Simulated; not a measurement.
# Se_F-Ge_Y (0) in a 64-atom cell of YF3 (Pnma)

One charge state (0) of a complex in YF3 (Pnma), run in a cell of 64 host atoms with 1 F and 1 Y taken out and 1 Se and 1 Ge put in.

Calculated with an electronic-structure code; plane-wave PAW DFT, PBEsol; relaxation and single points of a defect supercell.

## (1) The starting structure

The cell holds 64 atoms: 15 Y, 47 F, 1 Ge and 1 Se. Cell: a = 9.320 Å, b = 9.320 Å, c = 8.738 Å, α = 90.0°, β = 90.0°, γ = 85.6°. It derives from YF3 (space group Pnma). Nearest the centre at fractional (0.402, 0.348, 0.662): Se51 at 1.14 Å, Ge37 at 1.14 Å, F41 at 2.27 Å, F58 at 2.27 Å, F63 at 2.29 Å, F47 at 2.29 Å, F56 at 2.70 Å, F11 at 2.93 Å.

Screening for the image-charge correction: ε∞ = (2.82, 2.74, 2.68), ε0 = (10.04, 9.91, 15.72), computed on the host (DFPT, PBEsol).

The cell's shortest repeat is 8.7 Å.

## (2) Geometry, PBEsol

The atoms start from small random displacements, which break the site symmetry. Forces are taken at the zone centre alone.

A first try with fixed occupations did not converge (80 cycles in all, 22 s). This run has a Fermi–Dirac width of 0.01 eV.

Contents of q0.relax_smeared/input.yaml:

```yaml
crystal:
  lattice:
    - [6.33103601, 6.83936156, 0.0]
    - [-6.33103601, 6.83936156, 0.0]
    - [0.0, 0.0, 8.73806166]
  atoms:
    - { symbol: "Y", position: [0.19045052, 0.55954948, 0.46932742] }
    - { symbol: "Y", position: [0.69045052, 0.05954948, 0.46932742] }
    - { symbol: "Y", position: [0.05954948, 0.19045052, 0.21932742] }
    - { symbol: "Y", position: [0.55954948, 0.69045052, 0.21932742] }
    - { symbol: "Y", position: [0.44045052, 0.30954948, 0.28067258] }
    - { symbol: "Y", position: [0.94045052, 0.80954948, 0.28067258] }
    - { symbol: "Y", position: [0.30954948, 0.94045052, 0.03067258] }
    - { symbol: "Y", position: [0.80954948, 0.44045052, 0.03067258] }
    - { symbol: F, position: [0.30095837, 0.13589914, 0.1890046] }
    - { symbol: F, position: [0.80095837, 0.63589914, 0.1890046] }
    - { symbol: F, position: [0.44904163, 0.11410086, 0.4390046] }
    - { symbol: F, position: [0.94904163, 0.61410086, 0.4390046] }
    - { symbol: F, position: [0.36410086, 0.69904163, 0.0609954] }
    - { symbol: F, position: [0.86410086, 0.19904163, 0.0609954] }
    - { symbol: F, position: [0.38589914, 0.55095837, 0.3109954] }
    - { symbol: F, position: [0.88589914, 0.05095837, 0.3109954] }
    - { symbol: F, position: [0.38655222, 0.86344778, 0.29472565] }
    - { symbol: F, position: [0.88655222, 0.36344778, 0.29472565] }
    - { symbol: F, position: [0.36344778, 0.38655222, 0.04472565] }
    - { symbol: F, position: [0.86344778, 0.88655222, 0.04472565] }
    - { symbol: F, position: [0.13655222, 0.11344778, 0.45527435] }
    - { symbol: F, position: [0.63655222, 0.61344778, 0.45527435] }
    - { symbol: F, position: [0.11344778, 0.63655222, 0.20527435] }
    - { symbol: F, position: [0.61344778, 0.13655222, 0.20527435] }
    - { symbol: F, position: [0.11410086, 0.94904163, 0.1890046] }
    - { symbol: F, position: [0.61410086, 0.44904163, 0.1890046] }
    - { symbol: F, position: [0.13589914, 0.80095837, 0.4390046] }
    - { symbol: F, position: [0.63589914, 0.30095837, 0.4390046] }
    - { symbol: F, position: [0.05095837, 0.38589914, 0.0609954] }
    - { symbol: F, position: [0.55095837, 0.88589914, 0.0609954] }
    - { symbol: F, position: [0.19904163, 0.36410086, 0.3109954] }
    - { symbol: F, position: [0.69904163, 0.86410086, 0.3109954] }
    - { symbol: "Y", position: [0.19045052, 0.55954948, 0.96932742] }
    - { symbol: "Y", position: [0.69045052, 0.05954948, 0.96932742] }
    - { symbol: "Y", position: [0.05954948, 0.19045052, 0.71932742] }
    - { symbol: "Y", position: [0.55954948, 0.69045052, 0.71932742] }
    - { symbol: Ge, position: [0.44045052, 0.30954948, 0.78067258] }
    - { symbol: "Y", position: [0.94045052, 0.80954948, 0.78067258] }
    - { symbol: "Y", position: [0.30954948, 0.94045052, 0.53067258] }
    - { symbol: "Y", position: [0.80954948, 0.44045052, 0.53067258] }
    - { symbol: F, position: [0.30095837, 0.13589914, 0.6890046] }
    - { symbol: F, position: [0.80095837, 0.63589914, 0.6890046] }
    - { symbol: F, position: [0.44904163, 0.11410086, 0.9390046] }
    - { symbol: F, position: [0.94904163, 0.61410086, 0.9390046] }
    - { symbol: F, position: [0.36410086, 0.69904163, 0.5609954] }
    - { symbol: F, position: [0.86410086, 0.19904163, 0.5609954] }
    - { symbol: F, position: [0.38589914, 0.55095837, 0.8109954] }
    - { symbol: F, position: [0.88589914, 0.05095837, 0.8109954] }
    - { symbol: F, position: [0.38655222, 0.86344778, 0.79472565] }
    - { symbol: F, position: [0.88655222, 0.36344778, 0.79472565] }
    - { symbol: Se, position: [0.36344778, 0.38655222, 0.54472565] }
    - { symbol: F, position: [0.86344778, 0.88655222, 0.54472565] }
    - { symbol: F, position: [0.13655222, 0.11344778, 0.95527435] }
    - { symbol: F, position: [0.63655222, 0.61344778, 0.95527435] }
    - { symbol: F, position: [0.11344778, 0.63655222, 0.70527435] }
    - { symbol: F, position: [0.61344778, 0.13655222, 0.70527435] }
    - { symbol: F, position: [0.11410086, 0.94904163, 0.6890046] }
    - { symbol: F, position: [0.61410086, 0.44904163, 0.6890046] }
    - { symbol: F, position: [0.13589914, 0.80095837, 0.9390046] }
    - { symbol: F, position: [0.63589914, 0.30095837, 0.9390046] }
    - { symbol: F, position: [0.05095837, 0.38589914, 0.5609954] }
    - { symbol: F, position: [0.55095837, 0.88589914, 0.5609954] }
    - { symbol: F, position: [0.19904163, 0.36410086, 0.8109954] }
    - { symbol: F, position: [0.69904163, 0.86410086, 0.8109954] }
  host:
    repeats: [1, 1, 2]
    atoms:
      - { symbol: "Y", position: [0.19045052, 0.55954948, 0.93865484] }
      - { symbol: "Y", position: [0.69045052, 0.05954948, 0.93865484] }
      # ... 30 more atoms of the perfect host
basis:
  ecutwfc: 420
  xc_grid: 2
hamiltonian:
  xc: pbesol
kpoints:
  mp_grid: { grid: [1, 1, 1] }
scf:
  occupations: { method: fermi_dirac, width: 0.01 }
  max_iter: 80
output:
  forces: true
  charged_corrections:
    epsilon: [2.82, 2.74, 2.68]
    static_epsilon: [10.04, 9.91, 15.72]
    defect_position: [0.402248, 0.347752, 0.66232]
relax:
  f_tol: 0.02
  max_steps: 80
  random_displacement: { seed: 5187 }
checkpoint:
  write: "../q0.relax_smeared.run"
  compress: false
  write_wavefunctions: true
  write_every: 100000
```

Launch:

```sh
$ dft run input.yaml --threads 4 --pin off --max-ram 6594MiB --backend cpu --events-out ev --progress --plain --runs-dir out
```

Numbers of over 12 decimals in the logs are rounded to 6 here.

What it wrote:

```text
[... repeated set-up lines and file paths are left out, and long positions are rounded to six places ...]
Engine: dft, aarch64-unknown-linux-gnu
Pseudopotentials: kind: paw
Pseudopotential: Y, paw, valence charge 11, recommended cutoff 420 eV (normal), Y.paw
Pseudopotential: F, paw, valence charge 7, recommended cutoff 420 eV (normal), F.paw
Pseudopotential: Ge, paw, valence charge 14, recommended cutoff 420 eV (normal), Ge.paw
Pseudopotential: Se, paw, valence charge 16, recommended cutoff 420 eV (normal), Se.paw
Functional definition: PBEsol
  exchange = pbesol_x
  correlation = pbesol_c
Crystal: 64 atoms, lattice volume = 756.720 Å³
Basis set: ecut = 420 eV, 14795 PW (Γ), exchange–correlation on 128×128×120 points (8 copies of the dense FFT grid, shifted against one another)
Bands: 326, of which v1, the nominal top of the filled ones, is band 262 counted from 1 (261 counted from 0)
Symmetry: 1 space group operations
k-points: 1
Non-local potential: Y, projectors of the file, l = 0: 3, l = 1: 2, l = 2: 2, l = 3: 1
Non-local potential: F, projectors of the file, l = 0: 2, l = 1: 2, l = 2: 1
Non-local potential: Ge, projectors of the file, l = 0: 2, l = 1: 2, l = 2: 3, l = 3: 1
Non-local potential: Se, projectors of the file, l = 0: 2, l = 1: 2, l = 2: 3, l = 3: 1
PAW form: soft (Blöchl's): semilocal exchange-correlation on the pseudo side does not see the compensation charge
PAW frozen core: Y, regenerated for the run's functional, and the local potential with it (the file was generated under x = pbe(κ = 0.804, μ = 0.219515), c = pbe(β = 0.066725))
PAW frozen core: F, regenerated for the run's functional, and the local potential with it (the file was generated under x = pbe(κ = 0.804, μ = 0.219515), c = pbe(β = 0.066725))
PAW frozen core: Ge, regenerated for the run's functional, and the local potential with it (the file was generated under x = pbe(κ = 0.804, μ = 0.219515), c = pbe(β = 0.066725))
PAW frozen core: Se, regenerated for the run's functional, and the local potential with it (the file was generated under x = pbe(κ = 0.804, μ = 0.219515), c = pbe(β = 0.066725))
PAW one-centre angular grid: Y, 590 points (default); XC on 64 Gauss nodes
PAW one-centre angular grid: F, 110 points (default); XC on 64 Gauss nodes
PAW one-centre angular grid: Ge, 590 points (default); XC on 64 Gauss nodes
PAW one-centre angular grid: Se, 590 points (default); XC on 64 Gauss nodes
Initial density: superposition of atomic densities (neutral atoms: chi_scale 0, normalization atom), corrected by the library's trained network
Initial wavefunctions: pseudopotential atomic-orbital guess
Functional: x = pbesol(κ = 0.804, μ = 0.123457), c = pbesol(β = 0.046)
SCF iter   1: F=—  HF=-104340.860120 eV  |F-HF|=—  |Δ(HF+E_count)|=         —  Δρ=1.83e-2  dr2=2.31e0  ethr=1.77e-3  ⟨swp⟩=6.0  Hψ=1062  notcnv=0  defer=52
preconditioner: auto → Resta (q_TF=auto, 2.566 Å⁻¹)  ε∞=3.9  [insulator: Δε(μ)=0.393 eV  Ē_g=17.506 eV  σ=0.010 eV  W_gap=1.00  n_scr=218 (ndim 8)  ℏωp=29.7 eV  f_vac=0.033  D(μ)=0.00/eV (n_scr^D=0)  ε∞_Penn≈3.9]
SCF iter   2: F=—  HF=-104340.274766 eV  |F-HF|=—  |Δ(HF+E_count)|=   5.85e-1  Δρ=1.08e-2  dr2=1.75e0  ethr=4.41e-4  ⟨swp⟩=2.0  Hψ=623  notcnv=0  defer=58
SCF iter   3: F=—  HF=-104340.326379 eV  |F-HF|=—  |Δ(HF+E_count)|=   5.16e-2  Δρ=7.99e-3  dr2=5.86e-1  ethr=3.33e-4  ⟨swp⟩=2.0  Hψ=419  notcnv=0  defer=58
SCF iter   4: F=—  HF=-104340.261314 eV  |F-HF|=—  |Δ(HF+E_count)|=   6.51e-2  Δρ=5.72e-3  dr2=4.54e-1  ethr=1.12e-4  ⟨swp⟩=3.0  Hψ=538  notcnv=0  defer=58
SCF iter   5: F=—  HF=-104340.199329 eV  |F-HF|=—  |Δ(HF+E_count)|=   6.20e-2  Δρ=4.60e-3  dr2=2.31e-1  ethr=8.66e-5  ⟨swp⟩=3.0  Hψ=386  notcnv=0  defer=58
SCF iter   6: F=—  HF=-104340.181995 eV  |F-HF|=—  |Δ(HF+E_count)|=   1.73e-2  Δρ=2.87e-3  dr2=6.72e-2  ethr=4.40e-5  ⟨swp⟩=2.0  Hψ=419  notcnv=0  defer=58
SCF iter   7: F=—  HF=-104340.242637 eV  |F-HF|=—  |Δ(HF+E_count)|=   6.06e-2  Δρ=1.83e-2  dr2=4.89e0  ethr=1.28e-5  ⟨swp⟩=3.0  Hψ=519  notcnv=0  defer=58  recentre
SCF iter   8: F=—  HF=-104340.176609 eV  |F-HF|=—  |Δ(HF+E_count)|=   6.60e-2  Δρ=5.52e-4  dr2=2.02e-3  ethr=1.28e-5  ⟨swp⟩=2.0  Hψ=419  notcnv=0  defer=58
SCF iter   9: F=—  HF=-104340.178687 eV  |F-HF|=—  |Δ(HF+E_count)|=   2.08e-3  Δρ=1.92e-3  dr2=4.57e-2  ethr=3.86e-7  ⟨swp⟩=2.0  Hψ=472  notcnv=0  defer=58
SCF iter  10: F=—  HF=-104340.177845 eV  |F-HF|=—  |Δ(HF+E_count)|=   8.42e-4  Δρ=4.85e-4  dr2=2.19e-3  ethr=3.86e-7  ⟨swp⟩=2.0  Hψ=414  notcnv=0  defer=58
SCF iter  11: F=—  HF=-104340.177746 eV  |F-HF|=—  |Δ(HF+E_count)|=   9.91e-5  Δρ=1.30e-4  dr2=1.17e-4  ethr=3.86e-7  ⟨swp⟩=2.0  Hψ=269  notcnv=0  defer=58
SCF iter  12: F=—  HF=-104340.177742 eV  |F-HF|=—  |Δ(HF+E_count)|=   3.61e-6  Δρ=1.22e-4  dr2=1.34e-4  ethr=2.24e-8  ⟨swp⟩=2.0  Hψ=414  notcnv=0  defer=58
SCF iter  13: F=—  HF=-104340.177752 eV  |F-HF|=—  |Δ(HF+E_count)|=   9.85e-6  Δρ=2.63e-4  dr2=9.41e-4  ethr=2.24e-8  ⟨swp⟩=2.0  Hψ=413  notcnv=0  defer=58  recentre
SCF iter  14: F=—  HF=-104340.177737 eV  |F-HF|=—  |Δ(HF+E_count)|=   1.49e-5  Δρ=1.40e-4  dr2=2.65e-4  ethr=2.24e-8  ⟨swp⟩=1.0  Hψ=268  notcnv=0  defer=58
SCF iter  15: F=—  HF=-104340.177733 eV  |F-HF|=—  |Δ(HF+E_count)|=   4.30e-6  Δρ=7.02e-5  dr2=5.47e-5  ethr=2.24e-8  ⟨swp⟩=1.0  Hψ=268  notcnv=0  defer=58
SCF iter  16: F=-104340.177724 eV  HF=-104340.177730 eV  |F-HF|=6.12e-6  |Δ(HF+E_count)|=   2.70e-6  Δρ=3.24e-5  dr2=7.93e-6  ethr=1.91e-9  ⟨swp⟩=2.0  Hψ=840  notcnv=0
SCF 1 converged in 16 iterations: F = -104340.177724 eV  dr2 = 7.93e-6
  greatest PAW one-centre occupation: 1.000 electrons in one spin orbital (limit 2), on the Se atom at site 50 (counted from 0), in its partial waves of l = 2
relax step   1: F+E_penalty+E_count = -104340.17772421 eV  Δ(F+E_penalty+E_count) = +0.000e0 eV  max|allowed force component| = 7.157e0 eV/Å  Δτ_max = 0.0000 Å  (16 SCF iters, dr2 threshold 1.00e-5 eV, accepted)
[... the SCF cycles and remarks between the steps are left out from here to the last step ...]
relax step   2: F+E_penalty+E_count = -104342.98569251 eV  Δ(F+E_penalty+E_count) = -2.808e0 eV  max|allowed force component| = 1.295e0 eV/Å  Δτ_max = 0.1912 Å  (15 SCF iters, dr2 threshold 1.00e-4 eV, accepted)
relax step   3: F+E_penalty+E_count = -104343.67584486 eV  Δ(F+E_penalty+E_count) = -6.902e-1 eV  max|allowed force component| = 1.098e0 eV/Å  Δτ_max = 0.2000 Å  (13 SCF iters, dr2 threshold 1.00e-4 eV, accepted)
relax step   4: F+E_penalty+E_count = -104343.50561764 eV  Δ(F+E_penalty+E_count) = +1.702e-1 eV  max|allowed force component| = 1.382e0 eV/Å  Δτ_max = 0.2000 Å  (7 SCF iters, dr2 threshold 7.53e-5 eV, rejected (line search))
relax step   5: F+E_penalty+E_count = -104344.05508840 eV  Δ(F+E_penalty+E_count) = -3.792e-1 eV  max|allowed force component| = 4.614e-1 eV/Å  Δτ_max = 0.0984 Å  (10 SCF iters, accepted)
relax step   6: F+E_penalty+E_count = -104344.10831415 eV  Δ(F+E_penalty+E_count) = -5.323e-2 eV  max|allowed force component| = 7.207e-1 eV/Å  Δτ_max = 0.0971 Å  (6 SCF iters, dr2 threshold 3.76e-5 eV, accepted)
relax step   7: F+E_penalty+E_count = -104344.18813007 eV  Δ(F+E_penalty+E_count) = -7.982e-2 eV  max|allowed force component| = 3.551e-1 eV/Å  Δτ_max = 0.1500 Å  (5 SCF iters, dr2 threshold 9.18e-5 eV, accepted)
relax step   8: F+E_penalty+E_count = -104343.79954722 eV  Δ(F+E_penalty+E_count) = +3.886e-1 eV  max|allowed force component| = 1.122e0 eV/Å  Δτ_max = 0.1824 Å  (7 SCF iters, dr2 threshold 3.06e-5 eV, rejected (line search))
relax step   9: F+E_penalty+E_count = -104344.21852075 eV  Δ(F+E_penalty+E_count) = -3.039e-2 eV  max|allowed force component| = 1.194e-1 eV/Å  Δτ_max = 0.0574 Å  (9 SCF iters, accepted)
relax step  10: F+E_penalty+E_count = -104344.22252429 eV  Δ(F+E_penalty+E_count) = -4.004e-3 eV  max|allowed force component| = 2.300e-1 eV/Å  Δτ_max = 0.0661 Å  (7 SCF iters, dr2 threshold 1.61e-6 eV, accepted)
relax step  11: F+E_penalty+E_count = -104344.23327395 eV  Δ(F+E_penalty+E_count) = -1.075e-2 eV  max|allowed force component| = 1.355e-1 eV/Å  Δτ_max = 0.0251 Å  (5 SCF iters, dr2 threshold 5.98e-6 eV, accepted)
relax step  12: F+E_penalty+E_count = -104344.29254695 eV  Δ(F+E_penalty+E_count) = -5.927e-2 eV  max|allowed force component| = 3.076e-1 eV/Å  Δτ_max = 0.1955 Å  (7 SCF iters, dr2 threshold 6.37e-6 eV, accepted)
relax step  13: F+E_penalty+E_count = -104344.32296585 eV  Δ(F+E_penalty+E_count) = -3.042e-2 eV  max|allowed force component| = 6.880e-1 eV/Å  Δτ_max = 0.1917 Å  (6 SCF iters, dr2 threshold 3.28e-5 eV, accepted)
relax step  14: F+E_penalty+E_count = -104344.44185671 eV  Δ(F+E_penalty+E_count) = -1.189e-1 eV  max|allowed force component| = 9.069e-1 eV/Å  Δτ_max = 0.2000 Å  (6 SCF iters, dr2 threshold 1.00e-4 eV, accepted)
relax step  15: F+E_penalty+E_count = -104344.59020596 eV  Δ(F+E_penalty+E_count) = -1.483e-1 eV  max|allowed force component| = 3.583e-1 eV/Å  Δτ_max = 0.2000 Å  (6 SCF iters, dr2 threshold 1.00e-4 eV, accepted)
relax step  16: F+E_penalty+E_count = -104344.57887903 eV  Δ(F+E_penalty+E_count) = +1.133e-2 eV  max|allowed force component| = 7.160e-1 eV/Å  Δτ_max = 0.1952 Å  (7 SCF iters, dr2 threshold 2.00e-5 eV, rejected (line search))
relax step  17: F+E_penalty+E_count = -104344.65468859 eV  Δ(F+E_penalty+E_count) = -6.448e-2 eV  max|allowed force component| = 1.519e-1 eV/Å  Δτ_max = 0.0976 Å  (9 SCF iters, accepted)
relax step  18: F+E_penalty+E_count = -104344.66746159 eV  Δ(F+E_penalty+E_count) = -1.277e-2 eV  max|allowed force component| = 4.309e-2 eV/Å  Δτ_max = 0.0434 Å  (6 SCF iters, dr2 threshold 3.60e-6 eV, accepted)
SCF iter   1: F=—  HF=-104344.668303 eV  |F-HF|=—  |Δ(HF+E_count)|=         —  Δρ=9.17e-4  dr2=2.67e-3  ethr=8.14e-6  ⟨swp⟩=5.0  Hψ=886  notcnv=0  defer=57
SCF iter   2: F=—  HF=-104344.667762 eV  |F-HF|=—  |Δ(HF+E_count)|=   5.41e-4  Δρ=4.41e-4  dr2=5.38e-4  ethr=5.10e-7  ⟨swp⟩=2.0  Hψ=517  notcnv=0  defer=57
SCF iter   3: F=—  HF=-104344.667671 eV  |F-HF|=—  |Δ(HF+E_count)|=   9.02e-5  Δρ=1.08e-4  dr2=5.84e-5  ethr=1.03e-7  ⟨swp⟩=2.0  Hψ=532  notcnv=0  defer=57
SCF iter   4: F=—  HF=-104344.669016 eV  |F-HF|=—  |Δ(HF+E_count)|=   1.34e-3  Δρ=3.60e-5  dr2=6.41e-6  ethr=1.11e-8  ⟨swp⟩=2.0  Hψ=531  notcnv=0  defer=57
SCF iter   5: F=—  HF=-104344.669016 eV  |F-HF|=—  |Δ(HF+E_count)|=   2.38e-7  Δρ=8.43e-6  dr2=5.33e-7  ethr=1.22e-9  ⟨swp⟩=2.0  Hψ=506  notcnv=0  defer=57
SCF iter   6: F=—  HF=-104344.669016 eV  |F-HF|=—  |Δ(HF+E_count)|=   2.22e-8  Δρ=4.49e-6  dr2=1.04e-7  ethr=1.91e-11  ⟨swp⟩=4.0  Hψ=1116  notcnv=0
SCF iter   7: F=-104344.669016 eV  HF=-104344.669016 eV  |F-HF|=1.62e-9  |Δ(HF+E_count)|=   3.19e-9  Δρ=1.06e-6  dr2=6.67e-9  ethr=1.91e-11  ⟨swp⟩=4.0  Hψ=970  notcnv=0
SCF 19 converged in 7 iterations: F = -104344.669016 eV  dr2 = 6.67e-9
relax step  19: F+E_penalty+E_count = -104344.66901577 eV  Δ(F+E_penalty+E_count) = -1.554e-3 eV  max|allowed force component| = 1.996e-2 eV/Å  Δτ_max = 0.0173 Å  (7 SCF iters, accepted)
NSCF: frozen V_eff on 1 k-points
the band table was solved once a step of the walk had ended and its energy, with any forces and stress, was formed, with the checks that follow a solve (1169 applications of the Hamiltonian). They found nothing against the state; [...]
SCF converged after 7 iterations
Free energy (F): -104344.669016 eV
Harris-Foulkes:  -104344.669016 eV  (|F-HF|=1.62e-9)
Internal energy: -104344.669016 eV  (E = F + TS)
E sigma→0 (E₀):  -104344.669016 eV
Fermi energy:    9.628597 eV
--- Per-component energies (eV) ---
  E_band       = -2871.458010
  E_kinetic    = 14534.511134
  E_local      = -36447.845331  (includes V_loc(G=0)·N_el)
  E_nonlocal   = 4063.862194
  E_hartree    = 13470.022891
  E_xc         = -6481.926041
  E_vxc        = -7945.502957  (∫ρ·V_xc dr)
  E_paw        = -54557.276659  (= ΣΔE_a)
  E_vpaw       = -4016.623595  (= ΣTr[D̂ρ^β])
  E_aug_tail   = 0.096191  (compensation charges beyond the density's cutoff)
  E_ewald      = -38932.266177
  E_core_change = 6.152782  (= ΣΔE_core)
  E_smearing   = -0.000000  (= −TS)
  E_closure    = 0.000000  (closes the sum)
  Σ components = -104344.669016   (vs F -104344.669016, Δ=0.00e0)
--- Forces (eV/Å), atoms counted from 1 ---
  atom   1  Y      0.01248784     0.00230693     0.00062625
  atom   2  Y     -0.00923872    -0.00005574    -0.00042932
  [... 8 atoms left out ...]
  atom  11  F     -0.00319703     0.00494161     0.00233031
  [... 16 atoms left out ...]
  atom  28  F      0.00460487    -0.00009006     0.00321836
  [... 8 atoms left out ...]
  atom  37  Ge    -0.00386615     0.00339106    -0.00289494
  [... 3 atoms left out ...]
  atom  41  F     -0.00149084     0.00072489     0.00247076
  [... 5 atoms left out ...]
  atom  47  F     -0.00401571     0.00066829    -0.00155546
  [... 3 atoms left out ...]
  atom  51  Se     0.00176552    -0.01995768    -0.01223126
  [... 4 atoms left out ...]
  atom  56  F      0.00124066    -0.00130422     0.00189885
  [... 1 atom left out ...]
  atom  58  F     -0.00281431     0.00277184     0.00145008
  [... 4 atoms left out ...]
  atom  63  F     -0.00456184    -0.00515032     0.00169396
  [... 1 atom left out ...]
  max |Σ_I F_I| component: 7.47e-5 eV/Å
--- Band table (eV) ---
  k-point 0: bands = ["-37.5583", "-37.4717", "-37.4649", "-37.2196", [... 318 left out ...] "15.7259", "15.7926", "15.8186", "15.8621"]
--- Relaxed structure (19 steps of the walk, 16 accepted, 0 SCFs on fresh bases) ---
  F+E_penalty+E_count = -104344.66901577 eV   max|allowed force component| = 1.996e-2 eV/Å
  atoms:
    - { symbol: Y, position: [0.182040, 0.564521, 0.462166] }
    - { symbol: Y, position: [0.692785, 0.056815, 0.463701] }
    [... 8 atoms left out ...]
    - { symbol: F, position: [0.453592, 0.109117, 0.432186] }
    [... 16 atoms left out ...]
    - { symbol: F, position: [0.661338, 0.290292, 0.415271] }
    [... 8 atoms left out ...]
    - { symbol: Ge, position: [0.434437, 0.256734, 0.780378] }
    [... 3 atoms left out ...]
    - { symbol: F, position: [0.308661, 0.125579, 0.684671] }
    [... 5 atoms left out ...]
    - { symbol: F, position: [0.381998, 0.584512, 0.834984] }
    [... 3 atoms left out ...]
    - { symbol: Se, position: [0.430995, 0.411971, 0.582273] }
    [... 4 atoms left out ...]
    - { symbol: F, position: [0.597120, 0.124904, 0.713421] }
    [... 1 atom left out ...]
    - { symbol: F, position: [0.679376, 0.466050, 0.751182] }
    [... 4 atoms left out ...]
    - { symbol: F, position: [0.231202, 0.334662, 0.831963] }
    [... 1 atom left out ...]
```

Wall time 100 s (4 threads of Arm Neoverse V2, shared host); peak memory 1.1 GiB; 6.2 min of CPU time.

[end of part 1 of 2]

[Logs are printed without paths, hosts, clocks, repeated set-up lines and the standing remarks that a program may print on its own settings, such as how far it seeks lower states.]

[Hosts, paths, dates, database ids (printed as entryN), source tags and the programs' standing remarks are cut or masked in the printed files.]

[A defect's name tells the site on which it was built; relaxed atoms can leave that site.]

[For some hosts the program warned that the k-mesh of the response run may be too coarse for force constants and the static dielectric constant; such warnings are not shown here.]
